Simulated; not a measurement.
# How GaP (F-43m) expands on warming, part 2 of 4

Wanted: α(T), C_P(T) and B(T) of GaP in the quasi-harmonic approximation.

Experimental results on record:
- volume expansion coefficient 15.9 1e-6/K, heat capacity C_P per formula unit 44.2 J/mol/K and bulk modulus 88.7 GPa near room temperature (given in “High-Throughput Prediction of Finite-Temperature Properties using the Quasi-Harmonic Approximation”, 2016, arXiv:1603.06924)

DFT LDA, scalar-relativistic, plane waves, PAW (the session's first sound run).

So far, gap on the k-mesh (eV): step 2 (a first coarse run) 1.49; step 3 (relaxing cell and atoms, k-mesh 8×8×8, smearing width 0.02 eV) 1.43.

### Step 5. The quasi-harmonic study, functional LDA, q-mesh 2×2×2

The study relaxes the crystal at several strains, solves the phonons on some of them and minimises the free energy at each temperature (static energy, vibrations, the electrons in a metal, and PV under a set pressure); the q-mesh sets how far the force constants reach.

The input, input.yaml:

```yaml
crystal:
  lattice:
    - [0.0, 2.6956500659, 2.6956500659]
    - [2.6956500659, 0.0, 2.6956500659]
    - [2.6956500659, 2.6956500659, 0.0]
  atoms:
    - { symbol: Ga, position: [0.0, 0.0, 0.0] }
    - { symbol: P, position: [0.25, 0.25, 0.25] }
kpoints:
  mp_grid: { grid: [8, 8, 8] }
hamiltonian:
  xc: lda
scf:
  occupations: { method: fixed }
output:
  eigenvalues: true
phonons:
  method: dfpt
  qmesh: [2, 2, 2]
  temperatures: { t_max: 800.0, t_step: 50 }
  thermal_expansion: {}
```

Launch:

```sh
$ dft run input.yaml --threads 4 --pin off --max-ram 16384MiB --backend cpu --events-out ev --progress --plain --runs-dir out
```

Numbers of over 12 decimals in the logs are rounded to 6 here.

What it wrote:

```text
Warning: phonons: the dynamical matrix that this run interpolates holds no multipole term above the dipole-dipole one, and a site of this crystal is no centre of inversion, so its interpolated transverse optical and acoustic branches and sound speeds can stay off near Gamma, and the density of states and the thermodynamics with them. What a run solves at a wave vector of phonons.qpoints, Gamma apart, where the deck admits one, is free of this, and under fd what a larger phonons.supercell samples
[...]
Crystal: 2 atoms, lattice volume = 39.176 Å³
Basis set: ecut = 487.2 eV, 941 PW (Γ), exchange–correlation on 60×60×60 points (8 copies of the dense FFT grid, shifted against one another)
Bands: 13, of which v1, the nominal top of the filled ones, is band 9 counted from 1 (8 counted from 0)
Symmetry: 24 space group operations
[...]
k-points: 29 of 512 (time reversal used)
[...]
SCF iter   1: F=—  HF=-4433.772982 eV  |F-HF|=—  |Δ(HF+E_count)|=         —  Δρ=6.31e-3  dr2=1.57e-2  ethr=1.77e-3  ⟨swp⟩=5.1  Hψ=2011  notcnv=0  defer=51
[...]
SCF iter   8: F=-4433.766926 eV  HF=-4433.766926 eV  |F-HF|=1.82e-12  |Δ(HF+E_count)|=  3.09e-11  Δρ=2.29e-8  dr2=1.08e-13  ethr=1.00e-12  ⟨swp⟩=10.6  Hψ=2614  notcnv=0
SCF 1 converged in 8 iterations: F = -4433.766926 eV  dr2 = 1.08e-13
[...]
relax step   1: F+E_penalty+E_count = -4433.76692598 eV  Δ(F+E_penalty+E_count) = +0.000e0 eV  max|allowed force component| = 2.868e-16 eV/Å  Δτ_max = 0.0000 Å  (8 SCF iters, accepted)
SCF converged after 8 iterations
Free energy (F): -4433.766926 eV
[...]
Internal energy: -4433.766926 eV  (E = F + TS)
E sigma→0 (E₀):  -4433.766926 eV
Fermi energy:    7.260953 eV
[...]
--- Stress (GPa, compression-positive) ---
       -0.011953      -0.000000      -0.000000
       -0.000000      -0.011953       0.000000
        0.000000       0.000000      -0.011953
  P = ⅓ Tr σ = -0.0120 GPa (-0.120 kbar)
--- Band table (eV; the first three rows and the last of 29) ---
  k-point 0: bands = [... 5 lower, -5.5089, 7.2610, 7.2610, 7.2610, 9.1422, 11.0384, 11.0384, 11.0384]
  k-point 1: bands = [... 5 lower, -5.2977, 5.5789, 7.0145, 7.0145, 9.7183, 11.4057, 11.4057, 11.6759]
  k-point 2: bands = [... 5 lower, -4.6977, 3.2509, 6.5574, 6.5574, 9.3630, 11.9246, 11.9246, 13.6082]
  k-point 28: bands = [... 5 lower, -2.2473, 0.4737, 3.4831, 3.6262, 11.8594, 12.1652, 13.2562, 13.3178]
── thermal expansion: 3 new cells, 3 in all ──
thermal expansion: relaxation of cell 2
thermal expansion: relaxation of cell 3
── thermal expansion: 2 new cells, 5 in all ──
thermal expansion: relaxation of cell 4
thermal expansion: lower-state search of cell 4
thermal expansion: phonons of cell 4
thermal expansion: relaxation of cell 5
thermal expansion: phonons of cell 5
── thermal expansion: 5 new cells, 10 in all ──
thermal expansion: relaxation of cell 6
thermal expansion: relaxation of cell 7
thermal expansion: relaxation of cell 8
thermal expansion: relaxation of cell 9
thermal expansion: relaxation of cell 10
thermal expansion: phonons of cell 6
thermal expansion: phonons of cell 7
WARN: thermal expansion: narrow_supercell: the supercell is narrow for a crystal that has a band gap and may be polar, so the expansion can be far off: type phonons.supercell or phonons.qmesh [3, 3, 3] or more in a new run
--- Relaxed structure (1 steps of the walk, 1 accepted, 0 SCFs on fresh bases) ---
  F+E_penalty+E_count = -4433.76692598 eV   max|allowed force component| = 2.868e-16 eV/Å
  atoms:
    - { symbol: Ga, position: [0.0, 0.0, 0.0] }
    - { symbol: P, position: [0.25, 0.25, 0.25] }
--- Thermal expansion: 10 cells in 3 rounds, 0 GPa ---
  no lower state was reached at cell 4
  without vibrations: a 3.81206, b 3.81206, c 3.81206 Å, V 39.1709 Å³, B 90.18 GPa
  at 0 K: a 3.81766, b 3.81766, c 3.81766 Å, V 39.3437 Å³, B 88.83 GPa
  zero-point expansion: a +0.147, b +0.147, c +0.147, V +0.441 %
      T/K        a/Å        b/Å        c/Å       V/Å³ | expansion of a, b, c, V (1e-6/K)   | that of V in the mean from 25 °C | C_P, C_V (J/mol K of the cell) | B_T, B_S (GPa)
     0.00    3.81766    3.81766    3.81766    39.3437 |    0.00    0.00    0.00    0.00 |    4.11 |     0.000     0.000 |    88.83    88.83
   100.00    3.81747    3.81747    3.81747    39.3379 |   -0.04   -0.04   -0.04   -0.12 |    6.92 |    21.931    21.931 |    88.54    88.54
   200.00    3.81800    3.81800    3.81800    39.3543 |    2.57    2.57    2.57    7.70 |    9.74 |    37.381    37.356 |    87.69    87.75
   298.15    3.81921    3.81921    3.81921    39.3919 |    3.77    3.77    3.77   11.31 |       - |    43.452    43.374 |    86.69    86.85
   350.00    3.82000    3.82000    3.82000    39.4162 |    4.13    4.13    4.13   12.38 |   11.88 |    45.108    44.998 |    86.15    86.36
   450.00    3.82167    3.82167    3.82167    39.4678 |    4.57    4.57    4.57   13.71 |   12.69 |    46.995    46.824 |    85.08    85.39
   550.00    3.82347    3.82347    3.82347    39.5238 |    4.86    4.86    4.86   14.57 |   13.29 |    48.036    47.803 |    84.01    84.42
   650.00    3.82537    3.82537    3.82537    39.5827 |    5.07    5.07    5.07   15.21 |   13.77 |    48.679    48.382 |    82.93    83.44
   750.00    3.82735    3.82735    3.82735    39.6441 |    5.25    5.25    5.25   15.74 |   14.17 |    49.115    48.752 |    81.86    82.47
   800.00    3.82836    3.82836    3.82836    39.6755 |    5.32    5.32    5.32   15.97 |   14.34 |    49.285    48.889 |    81.32    81.98
  the static fit leaves 0.001 meV an atom of the energies and, of the stresses, 0.000 GPa of each cell's largest along a strain (root mean squares over the cells), whose Pulay part it has at -0.013 GPa
  vibrations' free energy: its fit passes through its cells
  the electrons' free energy at temperature is not in it: every band gap is over 0.83 eV
  free energies summed between the sampled wave vectors
  estimated error of the fitted expansion in any direction: up to 0.015e-6/K, at 500 K, with few degrees of freedom (an estimate, not a bound: it was exceeded on models of known expansion)
  by sums over the sampled wave vectors an expansion of the volume parts by up to 3.69e-6/K
  by a static energy of one degree less an expansion of the volume parts by up to 0.00e-6/K
  band gaps on the cells' k-points are 1.367 to 1.489 eV
  narrow_supercell: the supercell is narrow for a crystal that has a band gap and may be polar, so the expansion can be far off: type phonons.supercell or phonons.qmesh [3, 3, 3] or more in a new run
```

Wall time 93 s (4 threads of Arm Neoverse V1, shared host); peak memory 0.7 GiB.

This step gave:

| Property | Result |
| --- | --- |
| pressure | -0.01195 GPa |
| volume expansion coefficient at 298 K | 11.31 1e-6/K |
| C_P at 298 K | 21.73 J/mol-atom/K |
| entropy at 298 K | 26.36 J/mol-atom/K |
| isothermal bulk modulus at 298 K | 86.69 GPa |
| Grüneisen parameter at 298 K | 0.5362 |
| volume at 298 K | 19.70 Å³/atom |
| principal linear expansion coefficients at 298 K | 3.77, 3.77, 3.77 1e-6/K |

Strained cells of the study; zero-point energy where phonons were solved; the pressures are stresses at a fixed cutoff and can carry an offset from the finite basis. Expansion cells, by row:

| cell | \|a\| (Å) | \|b\| (Å) | \|c\| (Å) | V (Å³/atom) | E - E_lowest (meV/atom) | pressure, compression positive (GPa) | gap (eV) | zero-point energy (meV/atom) |
| --- | --- | --- | --- | --- | --- | --- | --- | --- |
| 1 | 3.812 | 3.812 | 3.812 | 19.59 | 0 | -0.025 | 1.431 | - |
| 2 | 3.843 | 3.843 | 3.843 | 20.06 | 3.122 | -2.067 | 1.478 | - |
| 3 | 3.782 | 3.782 | 3.782 | 19.13 | 3.177 | 2.247 | 1.38 | - |
| 4 | 3.812 | 3.812 | 3.812 | 19.59 | 0 | -0.035 | 1.431 | 46.5 |
| 5 | 3.831 | 3.831 | 3.831 | 19.89 | 1.257 | -1.338 | 1.462 | 45.78 |
| 6 | 3.821 | 3.821 | 3.821 | 19.73 | 0.286 | -0.654 | 1.446 | 46.17 |
| 7 | 3.839 | 3.839 | 3.839 | 20 | 2.43 | -1.835 | 1.473 | 45.49 |
| 8 | 3.775 | 3.775 | 3.775 | 19.01 | 4.978 | 2.846 | 1.367 | - |
| 9 | 3.793 | 3.793 | 3.793 | 19.3 | 1.208 | 1.359 | 1.4 | - |
| 10 | 3.853 | 3.853 | 3.853 | 20.22 | 5.382 | -2.672 | 1.489 | - |

Quasi-harmonic; a, b, c are the run's own cell vectors. Expansion, by row:

| T (K) | a (Å) | b (Å) | c (Å) | alpha (deg) | beta (deg) | gamma (deg) | cell volume (Å³/cell) | alpha_a (1e-6/K) | alpha_b (1e-6/K) | alpha_c (1e-6/K) | alpha_V (1e-6/K) | C_P (J/mol-atom/K) | C_V (J/mol-atom/K) | S (J/mol-atom/K) | B_T (GPa) | B_S (GPa) | Grueneisen | extrapolation | fit error (1e-6/K) |
| --- | --- | --- | --- | --- | --- | --- | --- | --- | --- | --- | --- | --- | --- | --- | --- | --- | --- | --- | --- |
| 0 | 3.818 | 3.818 | 3.818 | 60 | 60 | 60 | 39.34 | 0 | 0 | 0 | 0 | 0 | 0 | 0 | 88.83 | 88.83 | - | 0 | 0 |
| 50 | 3.818 | 3.818 | 3.818 | 60 | 60 | 60 | 39.34 | -0.86 | -0.86 | -0.86 | -2.59 | 5.008 | 5.008 | 2.536 | 88.77 | 88.78 | -0.545 | 0 | 0 |
| 100 | 3.817 | 3.817 | 3.817 | 60 | 60 | 60 | 39.34 | -0.04 | -0.04 | -0.04 | -0.12 | 10.97 | 10.97 | 7.894 | 88.54 | 88.54 | -0.012 | 0 | 0 |
| 150 | 3.818 | 3.818 | 3.818 | 60 | 60 | 60 | 39.34 | 1.45 | 1.45 | 1.45 | 4.36 | 15.65 | 15.65 | 13.28 | 88.15 | 88.17 | 0.291 | 0 | 0 |
| 200 | 3.818 | 3.818 | 3.818 | 60 | 60 | 60 | 39.35 | 2.57 | 2.57 | 2.57 | 7.7 | 18.69 | 18.68 | 18.24 | 87.69 | 87.75 | 0.428 | 0 | 0.01 |
| 250 | 3.819 | 3.819 | 3.819 | 60 | 60 | 60 | 39.37 | 3.3 | 3.3 | 3.3 | 9.89 | 20.57 | 20.54 | 22.63 | 87.19 | 87.3 | 0.498 | 0 | 0.01 |
| 298.1 | 3.819 | 3.819 | 3.819 | 60 | 60 | 60 | 39.39 | 3.77 | 3.77 | 3.77 | 11.31 | 21.73 | 21.69 | 26.36 | 86.69 | 86.85 | 0.536 | 0 | 0.01 |
| 300 | 3.819 | 3.819 | 3.819 | 60 | 60 | 60 | 39.39 | 3.78 | 3.78 | 3.78 | 11.35 | 21.76 | 21.72 | 26.49 | 86.68 | 86.83 | 0.537 | 0 | 0.01 |
| 350 | 3.82 | 3.82 | 3.82 | 60 | 60 | 60 | 39.42 | 4.13 | 4.13 | 4.13 | 12.38 | 22.55 | 22.5 | 29.91 | 86.15 | 86.36 | 0.562 | 0 | 0.01 |
| 400 | 3.821 | 3.821 | 3.821 | 60 | 60 | 60 | 39.44 | 4.38 | 4.38 | 4.38 | 13.13 | 23.1 | 23.03 | 32.96 | 85.62 | 85.88 | 0.58 | 0 | 0.01 |
| 450 | 3.822 | 3.822 | 3.822 | 60 | 60 | 60 | 39.47 | 4.57 | 4.57 | 4.57 | 13.71 | 23.5 | 23.41 | 35.7 | 85.08 | 85.39 | 0.592 | 0 | 0.01 |
| 500 | 3.823 | 3.823 | 3.823 | 60 | 60 | 60 | 39.5 | 4.73 | 4.73 | 4.73 | 14.18 | 23.79 | 23.69 | 38.19 | 84.54 | 84.9 | 0.602 | 0 | 0.02 |
| 550 | 3.823 | 3.823 | 3.823 | 60 | 60 | 60 | 39.52 | 4.86 | 4.86 | 4.86 | 14.57 | 24.02 | 23.9 | 40.47 | 84.01 | 84.42 | 0.609 | 0 | 0.01 |
| 600 | 3.824 | 3.824 | 3.824 | 60 | 60 | 60 | 39.55 | 4.97 | 4.97 | 4.97 | 14.91 | 24.2 | 24.06 | 42.57 | 83.47 | 83.93 | 0.616 | 0 | 0.01 |
| 650 | 3.825 | 3.825 | 3.825 | 60 | 60 | 60 | 39.58 | 5.07 | 5.07 | 5.07 | 15.21 | 24.34 | 24.19 | 44.51 | 82.93 | 83.44 | 0.621 | 0 | 0.01 |
| 700 | 3.826 | 3.826 | 3.826 | 60 | 60 | 60 | 39.61 | 5.16 | 5.16 | 5.16 | 15.48 | 24.46 | 24.29 | 46.32 | 82.39 | 82.95 | 0.626 | 0 | 0.01 |
| 750 | 3.827 | 3.827 | 3.827 | 60 | 60 | 60 | 39.64 | 5.25 | 5.25 | 5.25 | 15.74 | 24.56 | 24.38 | 48.01 | 81.86 | 82.47 | 0.631 | 0 | 0.01 |
| 800 | 3.828 | 3.828 | 3.828 | 60 | 60 | 60 | 39.68 | 5.32 | 5.32 | 5.32 | 15.97 | 24.64 | 24.44 | 49.6 | 81.32 | 81.98 | 0.635 | 0 | 0.01 |

Table of expansion coefficient by temperature; values in 1e-6/K:

| temperature (K) | volume | principal 1 |
| --- | --- | --- |
| 0 | 0 | 0 |
| 50 | -2.59 | -0.86 |
| 100 | -0.12 | -0.04 |
| 150 | 4.36 | 1.45 |
| 200 | 7.7 | 2.57 |
| 250 | 9.89 | 3.3 |
| 298 | 11.3 | 3.77 |
| 300 | 11.3 | 3.78 |
| 350 | 12.4 | 4.13 |
| 400 | 13.1 | 4.38 |
| 450 | 13.7 | 4.57 |
| 500 | 14.2 | 4.73 |
| 550 | 14.6 | 4.86 |
| 600 | 14.9 | 4.97 |
| 650 | 15.2 | 5.07 |
| 700 | 15.5 | 5.16 |
| 750 | 15.7 | 5.25 |
| 800 | 16.0 | 5.32 |

At 298 K the volume expansion is 11.3 × 10⁻⁶/K and B_T is 86.7 GPa. The log warns that this q-mesh is too narrow, so the figure can be far off. The program raised the cutoff to 487.2 eV by itself: with no cutoff typed, the study takes about 1.16 times the default for its relaxations and scales it with the volume for the phonons.

[end of part 2 of 4]

[Logs are printed without paths, hosts, clocks, repeated set-up lines and the standing remarks that a program may print on its own settings, such as how far it seeks lower states.]

[Hosts, paths, dates, database ids (printed as entryN), source tags and the programs' standing remarks are cut or masked in the printed files.]

[A step with changed settings may run another functional than the one named; its input shows which.]
